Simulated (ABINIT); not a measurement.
# Au (Gold): phonons and their coupling to the electrons, part 3 of 5

Aim: phonons of metallic Au (Gold) and how strongly they couple to the electrons.

ABINIT 10.8.3; DFT LDA, scalar-relativistic, plane waves, PseudoDojo norm-conserving pseudopotentials.

So far. Step 3 (Relaxation): The volume changes by -1.8 % in this run and stands -1.8 % from the first cell. Step 4 (Self-consistent run for the response): The cell stands at -1.7 GPa: the relaxation ran with a smoothed and higher cutoff, and the difference is a stress of the finite basis. The relaxed cell has a = 4.045 Å (conventional setting).

The database entry behind the starting cell differs from later determinations by our own check (0.1 to 0.3 % short, probably kX units), so it need not match the best structure at ambient conditions.

## 7. Interpolated phonon bands

anaddb transforms the dynamical matrices to force constants and back along the path; points of the mesh come back as solved, but for the sum rule and, in polar crystals, the LO-TO term at Γ; the rest is interpolation.

File anaddb.abi:

```
ddb_filepath "all_DDB"
output_file "anaddb.abo"
outdata_prefix "anaddb"
ifcflag 1
ngqpt 4 4 4
nqshft 1
q1shft 0.0 0.0 0.0
asr 1
chneut 0
dipdip 0
dipquad 0
quadquad 0
enunit 0
eivec 0
nph1l 62
qph1l 
    0.0 0.0 0.0 1.0
    0.05 0.0 0.05 1.0
    0.1 0.0 0.1 1.0
    0.15 0.0 0.15 1.0
    0.2 0.0 0.2 1.0
    0.25 0.0 0.25 1.0
    0.3 0.0 0.3 1.0
    0.35 0.0 0.35 1.0
    0.4 0.0 0.4 1.0
    0.45 0.0 0.45 1.0
    0.5 0.0 0.5 1.0
    0.5125 0.025 0.5125 1.0
    0.525 0.05 0.525 1.0
    0.5375 0.075 0.5375 1.0
    0.55 0.1 0.55 1.0
    0.5625 0.125 0.5625 1.0
    0.575 0.15 0.575 1.0
    0.5875 0.175 0.5875 1.0
    0.6 0.2 0.6 1.0
    0.6125 0.225 0.6125 1.0
    0.625 0.25 0.625 1.0
    0.375 0.375 0.75 1.0
    0.3375 0.3375 0.675 1.0
    0.3 0.3 0.6 1.0
    0.2625 0.2625 0.525 1.0
    0.225 0.225 0.45 1.0
    0.1875 0.1875 0.375 1.0
    0.15 0.15 0.3 1.0
    0.1125 0.1125 0.225 1.0
    0.075 0.075 0.15 1.0
    0.0375 0.0375 0.075 1.0
    0.0 0.0 0.0 1.0
    0.05 0.05 0.05 1.0
    0.1 0.1 0.1 1.0
    0.15 0.15 0.15 1.0
    0.2 0.2 0.2 1.0
    0.25 0.25 0.25 1.0
    0.3 0.3 0.3 1.0
    0.35 0.35 0.35 1.0
    0.4 0.4 0.4 1.0
    0.45 0.45 0.45 1.0
    0.5 0.5 0.5 1.0
    0.5 0.475 0.525 1.0
    0.5 0.45 0.55 1.0
    0.5 0.425 0.575 1.0
    0.5 0.4 0.6 1.0
    0.5 0.375 0.625 1.0
    0.5 0.35 0.65 1.0
    0.5 0.325 0.675 1.0
    0.5 0.3 0.7 1.0
    0.5 0.275 0.725 1.0
    0.5 0.25 0.75 1.0
    0.5 0.225 0.725 1.0
    0.5 0.2 0.7 1.0
    0.5 0.175 0.675 1.0
    0.5 0.15 0.65 1.0
    0.5 0.125 0.625 1.0
    0.5 0.1 0.6 1.0
    0.5 0.075 0.575 1.0
    0.5 0.05 0.55 1.0
    0.5 0.025 0.525 1.0
    0.5 0.0 0.5 1.0
```

File mrgddb.in:

```
all_DDB
merged
8
dfpt_gammao_DDB
dfpt_qo_DS1_DDB
dfpt_qo_DS2_DDB
dfpt_qo_DS3_DDB
dfpt_qo_DS4_DDB
dfpt_qo_DS5_DDB
dfpt_qo_DS6_DDB
dfpt_qo_DS7_DDB
```

Launch:

```console
mrgddb < mrgddb.in > mrgddb.log
OMP_NUM_THREADS=1 anaddb anaddb.abi > anaddb.log
```

Numbers of over 12 decimals in the logs are rounded to 6 here.

anaddb.abo, the main output file:

```text
[banners, grids, parts of the stress and lines that vanish by symmetry left out]
-outvars_anaddb: echo values of input variables ----------------------

 Flags :
[...]
Phonon wavevector (reduced coordinates) :  0.00000  0.00000  0.00000
 Phonon energies in Hartree :
[...]
Phonon frequencies in cm-1    :
-  0.000000E+00  0.000000E+00  0.000000E+00
[...]
Phonon wavevector (reduced coordinates) :  0.05000  0.00000  0.05000
 Phonon energies in Hartree :
[...]
Phonon frequencies in cm-1    :
-  1.066009E+01  1.066009E+01  2.592684E+01
[...]
Phonon wavevector (reduced coordinates) :  0.10000  0.00000  0.10000
 Phonon energies in Hartree :
[...]
Phonon frequencies in cm-1    :
-  2.194609E+01  2.194609E+01  5.116694E+01
[...]
Phonon wavevector (reduced coordinates) :  0.15000  0.00000  0.15000
 Phonon energies in Hartree :
[...]
Phonon frequencies in cm-1    :
-  3.387968E+01  3.387968E+01  7.491978E+01
[...]
Phonon wavevector (reduced coordinates) :  0.20000  0.00000  0.20000
 Phonon energies in Hartree :
[...]
Phonon frequencies in cm-1    :
-  4.588197E+01  4.588197E+01  9.632456E+01
  Phonon wavevector (reduced coordinates) :  0.25000  0.00000  0.25000
 Phonon energies in Hartree :
[...]
Phonon frequencies in cm-1    :
-  5.721179E+01  5.721179E+01  1.146696E+02
  Phonon wavevector (reduced coordinates) :  0.30000  0.00000  0.30000
 Phonon energies in Hartree :
[...]
Phonon frequencies in cm-1    :
-  6.732664E+01  6.732664E+01  1.295821E+02
  Phonon wavevector (reduced coordinates) :  0.35000  0.00000  0.35000
 Phonon energies in Hartree :
[...]
Phonon frequencies in cm-1    :
-  7.589900E+01  7.589900E+01  1.410311E+02
  Phonon wavevector (reduced coordinates) :  0.40000  0.00000  0.40000
 Phonon energies in Hartree :
[...]
Phonon frequencies in cm-1    :
-  8.259647E+01  8.259647E+01  1.491462E+02
  Phonon wavevector (reduced coordinates) :  0.45000  0.00000  0.45000
 Phonon energies in Hartree :
[...]
Phonon frequencies in cm-1    :
-  8.694450E+01  8.694450E+01  1.540193E+02
  Phonon wavevector (reduced coordinates) :  0.50000  0.00000  0.50000
 Phonon energies in Hartree :
[...]
Phonon frequencies in cm-1    :
-  8.846270E+01  8.846270E+01  1.556498E+02
  Phonon wavevector (reduced coordinates) :  0.51250  0.02500  0.51250
 Phonon energies in Hartree :
[...]
Phonon frequencies in cm-1    :
-  8.834856E+01  8.875419E+01  1.554439E+02
  Phonon wavevector (reduced coordinates) :  0.52500  0.05000  0.52500
 Phonon energies in Hartree :
[...]
Phonon frequencies in cm-1    :
-  8.800804E+01  8.962238E+01  1.548280E+02
  Phonon wavevector (reduced coordinates) :  0.53750  0.07500  0.53750
 Phonon energies in Hartree :
[...]
Phonon frequencies in cm-1    :
-  8.744669E+01  9.104841E+01  1.538079E+02
[...]
Phonon wavevector (reduced coordinates) :  0.50000  0.17500  0.67500
 Phonon energies in Hartree :
[...]
Phonon frequencies in cm-1    :
-  8.733125E+01  1.072670E+02  1.377472E+02
  Phonon wavevector (reduced coordinates) :  0.50000  0.15000  0.65000
 Phonon energies in Hartree :
[...]
Phonon frequencies in cm-1    :
-  8.743888E+01  1.026165E+02  1.421060E+02
  Phonon wavevector (reduced coordinates) :  0.50000  0.12500  0.62500
 Phonon energies in Hartree :
[...]
Phonon frequencies in cm-1    :
-  8.760382E+01  9.846691E+01  1.459959E+02
  Phonon wavevector (reduced coordinates) :  0.50000  0.10000  0.60000
 Phonon energies in Hartree :
[...]
Phonon frequencies in cm-1    :
-  8.781647E+01  9.494126E+01  1.493313E+02
  Phonon wavevector (reduced coordinates) :  0.50000  0.07500  0.57500
 Phonon energies in Hartree :
[...]
Phonon frequencies in cm-1    :
-  8.804895E+01  9.213240E+01  1.520303E+02
  Phonon wavevector (reduced coordinates) :  0.50000  0.05000  0.55000
 Phonon energies in Hartree :
[...]
Phonon frequencies in cm-1    :
-  8.826068E+01  9.009946E+01  1.540193E+02
  Phonon wavevector (reduced coordinates) :  0.50000  0.02500  0.52500
 Phonon energies in Hartree :
[...]
Phonon frequencies in cm-1    :
-  8.840923E+01  8.887248E+01  1.552388E+02
  Phonon wavevector (reduced coordinates) :  0.50000  0.00000  0.50000
 Phonon energies in Hartree :
[...]
Phonon frequencies in cm-1    :
-  8.846270E+01  8.846270E+01  1.556498E+02
-
```

The job ended after 0.66 s (1 thread of AMD EPYC 9B14 (Zen 4), shared host).

Numbers from this step:

```yaml
lowest_frequency_on_the_path: 0 cm⁻¹
```

Anaddb. The phonon branches at the labelled points (cm⁻¹):

```
    point  branch 1  branch 2  branch 3
        Γ         0         0         0
  halfway        57        57       115
        X        88        88       156
  halfway        86        95       151
        U        78       112       136
jump to K        78       112       136
  halfway        43        66       120
        Γ         0         0         0
  halfway        38        38       110
        L        61        61       160
  halfway        69        93       145
        W        87       123       123
  halfway        88        98       146
        X        88        88       156
```

The phonon branches as a text plot (rows in cm⁻¹):

```
    157 |           ***                         *****          **
    150 |         **   *                       *     *        *
    144 |        *      *                     *       *      *
    137 |                **  **                        **   *
    130 |       *           *  *                           *
    124 |                  *    *            *           **
    117 |      *                                           *
    110 |                ** *               *           *   *
    104 |               *        *                     *     *
     97 |    **        *     **                               *
     90 |            **                    *          *   *******
     84 |         ***  **      *  **                 *   *
     77 |   *    *       **                         *   *
     70 |       *          *              *        *  **
     64 |                   *   *               ******
     57 |      *             **     *          *
     50 |  *                   * *            *
     43 |    **                 *        *   *
     37 |   *                    ***        *
     30 |                            *     *
     23 | **                      ***   * *
     17 |                           *    *
     10 | *                          *  *
      3 |*                            **
         Γ           X  U|K            Γ         L        W     X
```

All branches are real along the path.

## 8. Sums over the zone

Sums over the zone need many more wavevectors than were solved, so the interpolation is sampled on a dense mesh.

File anaddb.abi:

```
ddb_filepath "all_DDB"
output_file "anaddb.abo"
outdata_prefix "anaddb"
ifcflag 1
ngqpt 4 4 4
nqshft 1
q1shft 0.0 0.0 0.0
asr 1
chneut 0
dipdip 0
dipquad 0
quadquad 0
prtdos 2
ng2qpt 19 19 19
dosdeltae 4.5563e-06
ntemper 11
temperinc 100.0
tempermin 0.0
```

Launch:

```console
OMP_NUM_THREADS=1 anaddb anaddb.abi > anaddb.log
```

anaddb.abo, the main output file:

```text
[banners, grids, parts of the stress and lines that vanish by symmetry left out]
-outvars_anaddb: echo values of input variables ----------------------

 Flags :
     ifcflag         1
 Miscellaneous information :
         asr         1
      chneut         0
 Interatomic Force Constants Inputs :
      dipdip         0
     dipquad         0
    quadquad         0
      ifcana         0
      ifcout         0
 Description of grid 1 :
        brav         1
       ngqpt         4         4         4
      nqshft         1
      q1shft
                     0.00000000E+00  0.00000000E+00  0.00000000E+00
 Phonon DOS information :
   dosdeltae  4.55630000E-06
    dossmear  4.55633525E-06
 Description of grid 2 (Fourier interp. or BZ sampling):
      ng2qpt        19        19        19
      ngrids         4
      q2shft         0.00000000E+00  0.00000000E+00  0.00000000E+00

================================================================================

 read the DDB information and perform some checks

  ==== Info on the Cryst% object ====
 Real(R)+Recip(G) space primitive vectors, cartesian coordinates (Bohr,Bohr^-1):
 R(1)=  0.0000000  3.8220978  3.8220978  G(1)= -0.1308182  0.1308182  0.1308182
 R(2)=  3.8220978  0.0000000  3.8220978  G(2)=  0.1308182 -0.1308182  0.1308182
 R(3)=  3.8220978  3.8220978  0.0000000  G(3)=  0.1308182  0.1308182 -0.1308182
 Unit cell volume ucvol=  1.1166971E+02 bohr^3
 Angles (23,13,12)=  6.00000000E+01  6.00000000E+01  6.00000000E+01 degrees
 Time-reversal symmetry is present
 Reduced atomic positions [iatom, xred, symbol]:
    1)    0.0000000  0.0000000  0.0000000  Au

 DDB file with 8 blocks has been read.

================================================================================

 Calculation of the interatomic forces

       Homogeneous q point set in the B.Z.
 Grid q points  :       64
  1)   0.00000000E+00  0.00000000E+00  0.00000000E+00
  2)   2.50000000E-01  0.00000000E+00  0.00000000E+00
  3)   5.00000000E-01  0.00000000E+00  0.00000000E+00
  4)  -2.50000000E-01  0.00000000E+00  0.00000000E+00
  5)   0.00000000E+00  2.50000000E-01  0.00000000E+00
  6)   2.50000000E-01  2.50000000E-01  0.00000000E+00
  7)   5.00000000E-01  2.50000000E-01  0.00000000E+00
  8)  -2.50000000E-01  2.50000000E-01  0.00000000E+00
  9)   0.00000000E+00  5.00000000E-01  0.00000000E+00
 10)   2.50000000E-01  5.00000000E-01  0.00000000E+00
 11)   5.00000000E-01  5.00000000E-01  0.00000000E+00
 12)  -2.50000000E-01  5.00000000E-01  0.00000000E+00
 13)   0.00000000E+00 -2.50000000E-01  0.00000000E+00
 14)   2.50000000E-01 -2.50000000E-01  0.00000000E+00
[...]
58)   2.50000000E-01  5.00000000E-01 -2.50000000E-01
 59)   5.00000000E-01  5.00000000E-01 -2.50000000E-01
 60)  -2.50000000E-01  5.00000000E-01 -2.50000000E-01
 61)   0.00000000E+00 -2.50000000E-01 -2.50000000E-01
 62)   2.50000000E-01 -2.50000000E-01 -2.50000000E-01
 63)   5.00000000E-01 -2.50000000E-01 -2.50000000E-01
 64)  -2.50000000E-01 -2.50000000E-01 -2.50000000E-01

 The interatomic forces have been obtained

================================================================================

 Calculation of phonon density of states

 Average speed of sound partial sums:     0.8341097525E-03 (at units)
-                                   =           1.8248 [km/s]

 Debye frequency from partial sums:     0.6751419158E-03 (Ha)
-                                 =     0.4442220407E+01 (THz)
-Debye temperature from partial sums:     0.2131929552E+03 (K)

 Average speed of sound:     0.6903460664E-03 (at units)
-                      =           1.5103 [km/s]

 Debye frequency from DOS:     0.5587772645E-03 (Ha)
-                        =     0.3676577782E+01 (THz)
-Debye temperature from DOS:     0.1764479046E+03 (K)

-
```

Run time: 0.73 s. Hardware: 1 thread.

Numbers from this step:

- share of modes beyond 3i cm⁻¹ on the dense interpolated mesh: 0
- zero-point energy per atom: 17.25 meV
- heat capacity at 300 K: 24.48 J/(mol atoms K)
- vibrational entropy at 300 K: 47.44 J/(mol atoms K)

Tetrahedra. Table of phonon density of states by wavenumber; read off at these points:

```
wavenumber (cm⁻¹)  phonon density of states (1/cm⁻¹/cell)
              0.0                                       0
              5.0                                  8.0e-5
             10.0                                  7.1e-4
             15.0                                 0.00144
             20.0                                  0.0027
             25.0                                 0.00443
             30.0                                 0.00578
             35.0                                 0.00791
             40.0                                  0.0103
             45.0                                  0.0135
             50.0                                  0.0177
             55.0                                  0.0238
             60.0                                  0.0352
             62.0                                  0.0453
             65.0                                  0.0427
             70.0                                  0.0402
             75.0                                  0.0388
             80.0                                  0.0376
             85.0                                  0.0371
             90.0                                  0.0200
             95.0                                  0.0193
            100.0                                  0.0181
            105.0                                  0.0170
            110.0                                  0.0154
            115.0                                  0.0143
            120.0                                 0.00718
            125.0                                 0.00715
            130.0                                  0.0198
            135.0                                  0.0378
            140.0                                  0.0442
            143.0                                  0.0474
            145.0                                  0.0311
            150.0                                  0.0177
            155.0                                  0.0067
            160.0                                       0
```

Harmonic thermodynamic functions per atom, summed over the density of states scaled to three modes an atom; melting is ignored. Thermodynamic functions:

```
T (K)  F_vib (meV/atom)  S (J/mol-atom/K)  C_V (J/mol-atom/K)
    0             17.25                 0                   0
   50             15.65             9.124               14.45
  100              7.47             21.78               21.27
  200             -24.1             37.61               23.92
  300             -68.5             47.44               24.48
  400            -121.5             54.52               24.68
  500              -181             60.03               24.77
  600            -245.6             64.56               24.83
  700            -314.6             68.39               24.86
  800            -387.2             71.71               24.88
  900            -463.1             74.64               24.89
 1000            -541.8             77.26                24.9
```

At 300 K the heat capacity has reached 98 % of the Dulong-Petit value.

## 9. Levels on a dense mesh

The coupling is a sum over pairs of states at the Fermi level and needs a much denser mesh than the density does.

File nscf.abi:

```
# bands on a dense mesh
iscf -2
getden_filepath "gso_DEN"
tolwfr 1.0d-16
nbdbuf 2
prtwf 1

# basis, mesh and filling
ecut 32.0
ngkpt 24 24 24
nshiftk 1
shiftk 0.0 0.0 0.0
istwfk *1
occopt 7
tsmear 0.01
nband 16
nstep 100
diemac 1000000.0
prtebands 0
prtgsr 0

# cell and atoms
acell 3*1.0 Angstrom
rprim 
    0.0 2.022567032 2.022567032
    2.022567032 0.0 2.022567032
    2.022567032 2.022567032 0.0
ntypat 1
znucl 79
natom 1
typat 1
xred 
    0.0 0.0 0.0
pp_dirpath "./pseudo"
pseudos "Au.upf"
```

Launch:

```console
OMP_NUM_THREADS=1 mpirun -n 8 abinit nscf.abi > nscf.log
```

nscf.abo, the main output file:

```text
[banners, grids, parts of the stress and lines that vanish by symmetry left out]
- input  file    -> nscf.abi
- output file    -> nscf.abo
- root for input  files -> nscfi
[...]
Symmetries : space group Fm -3 m (#225); Bravais cF (face-center cubic)
[...]
mpw =         982          nfft =       27000          nkpt =         413
[...]
== DATASET  1 ==================================================================
[...]
cutoff_energies: {ecut:  32.0, pawecutdg:  -1.0, }
[...]
-outvars: echo values of variables after computation
            acell      1.8897261259E+00  1.8897261259E+00  1.8897261259E+00 Bohr
================================================================================
```

The job ended after 16 s (8 MPI ranks).

[end of part 3 of 5]

[Host names and launcher messages were left out of these logs when they were recorded.]

[Logs are printed without paths, hosts, clocks, repeated set-up lines and the standing remarks that a program may print on its own settings, such as how far it seeks lower states.]

[Hosts, paths, dates, database ids (printed as entryN), source tags and the programs' standing remarks are cut or masked in the printed files.]
